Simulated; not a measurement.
# LiF (Griceite, Fm-3m) under uniaxial strain along [001], part 2 of 2

Aim: how do the optical modes of LiF (Griceite, Fm-3m) shift and split under this strain?

DFT LDA, scalar-relativistic, plane waves, PAW; PAW set soft_1.

So far, mean high-frequency dielectric constant: step 5 (zone-centre response at rest) 2.12; step 7 (strain 4 %) 2.11.

## 9. Zone-centre modes of the member: uniaxial strain of -4 % along [001]

The zone-centre modes follow for uniaxial strain of -4 % along [001], with the response to a field.

input.yaml

```yaml
crystal:
  lattice:
    - [0.0, 1.974548173, 1.8754808857]
    - [1.974548173, 0.0, 1.8754808857]
    - [1.974548173, 1.974548173, 0.0]
  atoms:
    - { symbol: Li, position: [0.0, 0.0, 0.0] }
    - { symbol: F, position: [0.5, 0.5, 0.5] }
kpoints:
  mp_grid: { grid: [12, 12, 12] }
hamiltonian:
  xc: lda
  pseudopotentials: { kind: paw, paw: { folder: soft_1 }, xc_functional: pbe }
scf:
  occupations: { method: fixed }
output:
  eigenvalues: true
phonons:
  method: dfpt
  dielectric: true
  rigid_motions: translations
```

On the command line:

```
> dft run input.yaml --threads 4 --pin off --max-ram 10240MiB --backend cpu --events-out ev --progress --plain --runs-dir out
```

The job ended after 10 s (4 threads of Arm Neoverse V1, shared host; peak memory 0.46 GiB).

This step gave:

```
sum-rule residual before enforcement                    : 8.67e-5 eV/Å²
miss of the charge sum rule                             : 2.38e-6 e
highest optical mode at the zone centre (no LO-TO term) : 476.0 cm⁻¹
lowest optical zone-centre mode                         : 293.5 cm⁻¹
mean high-frequency dielectric constant                 : 2.123
largest Born charge (third of the trace)                : 1.038 e
mean static dielectric constant                         : 8.694
top of the zone-centre spectrum with the field          : 751.2 cm⁻¹
```

Without the LO-TO term. Patterns of degenerate modes are one choice out of their space. The modes at Γ (shares of kinetic energy by element, %):

```
mode  frequency (cm⁻¹)  symmetry  Li %  F %
   1               0.0  acoustic    27   73
   2               0.0  acoustic    27   73
   3               0.0  acoustic    27   73
   4             293.5        Eu    73   27
   5             293.5        Eu    73   27
   6             476.0       A2u    73   27
```

Transverse modes. Infrared lines, with heights relative to the strongest:

```
position (cm⁻¹)  label  relative intensity
            294     Eu                 100
            476    A2u                  50
```

Without the LO-TO term the lowest optical mode is real, 293 cm⁻¹, and the highest lies at 476.0 cm⁻¹.

## 10. All members side by side

The members are set side by side, also those not shown above.

Stress is positive in compression; energies are extrapolated to zero smearing, and E0 is that at rest; the axis is the direction of the strain; the edges not held and the atoms are relaxed in each cell. State of the crystal along the series:

```
strain (%)  stress along the axis (GPa)  free strain along [100] (%)  free strain along [010] (%)  E - E0 (meV/atom)  gap on mesh (eV)  ε∞ along the axis  ε∞ across the axis, mean  ε0 along the axis  ε0 across the axis, mean  largest Born charge in size, a third of the trace (e)  top mode with the field, highest of q along x, y and z (cm⁻¹)
        -4                        6.819                        1.071                        1.071              5.935             9.842              2.102                     2.134              5.237                     10.42                                                  1.038                                                          751.2
        -3                        4.813                       0.7815                       0.7815               3.21             9.816              2.107                      2.13              5.762                     9.688                                                  1.038                                                          728.2
        -2                         3.02                       0.5067                       0.5067              1.374             9.785              2.111                     2.126              6.406                     9.101                                                  1.039                                                          706.8
        -1                        1.422                       0.2451                       0.2451             0.3237             9.749              2.115                     2.122              7.208                     8.621                                                   1.04                                                          686.8
         0                    -0.003897                            0                            0                  0             9.709              2.118                     2.118              8.227                     8.227                                                   1.04                                                          668.2
         1                       -1.264                      -0.2377                      -0.2377             0.2966             9.636              2.121                     2.114              9.552                     7.887                                                  1.041                                                          672.3
         2                        -2.38                      -0.4642                      -0.4642              1.165             9.562              2.124                      2.11              11.33                     7.597                                                  1.041                                                            676
         3                       -3.362                      -0.6803                      -0.6803              2.496             9.489              2.127                     2.106              13.82                     7.345                                                  1.042                                                          679.5
         4                       -4.227                      -0.8863                      -0.8863              4.215             9.415               2.13                     2.102              17.53                     7.122                                                  1.042                                                          682.7
```

Without the LO-TO term; optical modes are counted from below at rest and tracked from member to member by their patterns, and modes that stay within 0.3 cm⁻¹ of each other stand once; labels, where given, are those at rest; the edges not held and the atoms are relaxed in each cell. Optical modes along the series:

```
strain (%)  optical mode 1 T1u, singlet (cm⁻¹)  optical mode 2 T1u, doublet (cm⁻¹)
        -4                                 476                               293.5
        -3                               440.3                               306.7
        -2                               405.7                               318.6
        -1                                 372                               329.4
         0                               339.1                               339.1
         1                               306.8                               348.1
         2                                 275                               356.2
         3                               243.3                               363.8
         4                               211.5                               370.9
```

Value and slope at zero strain of a cubic (a lower polynomial where under five rows exist) through the rows within 2 % of rest. Slopes at rest:

```
                       mode  frequency (cm⁻¹)  shift per percent of strain (cm⁻¹)  shift per GPa of compressive stress (cm⁻¹)
optical mode 1 T1u, singlet             339.1                              -32.55                                       24.27
optical mode 2 T1u, doublet             339.1                                9.29                                       -6.93
```

## 11. Summary of results

- members: 9
- highest optical mode at the zone centre (no LO-TO term), at rest: 339.1 cm⁻¹
- Young’s modulus along [001]: 134 GPa
- optical mode 1 T1u, singlet, shift per percent: -32.55 cm⁻¹
- optical mode 2 T1u, doublet, shift per percent: 9.29 cm⁻¹

What this shows: The stress changes by 1.34 GPa for each percent, a Young’s modulus of 134 GPa along [001]. For each percent the free edge responds with -0.24 %. The strain lowers the symmetry: the level at 339.1 cm⁻¹ splits, into 476.0 and 293.5 cm⁻¹ at -4 %. The fastest shift in the table of slopes is -32.5 cm⁻¹ for each percent (optical mode 1 T1u, singlet), or 24.3 cm⁻¹ for each GPa of compressive stress. For small strain, the measured shift of a line that Raman or infrared light can see, divided by its slope, estimates the stress, if the state of stress is of this kind. For infrared-active modes these slopes hold for the transverse lines; longitudinal ones carry the field and shift otherwise. These are harmonic frequencies at zero temperature: anharmonic shifts, linewidths and thermal expansion are left out. The PAW files were made for PBE; the program adapts parts of them to the functional of the run, but their partial waves stay those of PBE, an approximation that was not tested in this session. Only the zone centre was solved, so an instability at another wavevector cannot show here.

[Logs are printed without paths, hosts, clocks, repeated set-up lines and the standing remarks that a program may print on its own settings, such as how far it seeks lower states.]

[Hosts, paths, dates, database ids (printed as entryN), source tags and the programs' standing remarks are cut or masked in the printed files.]
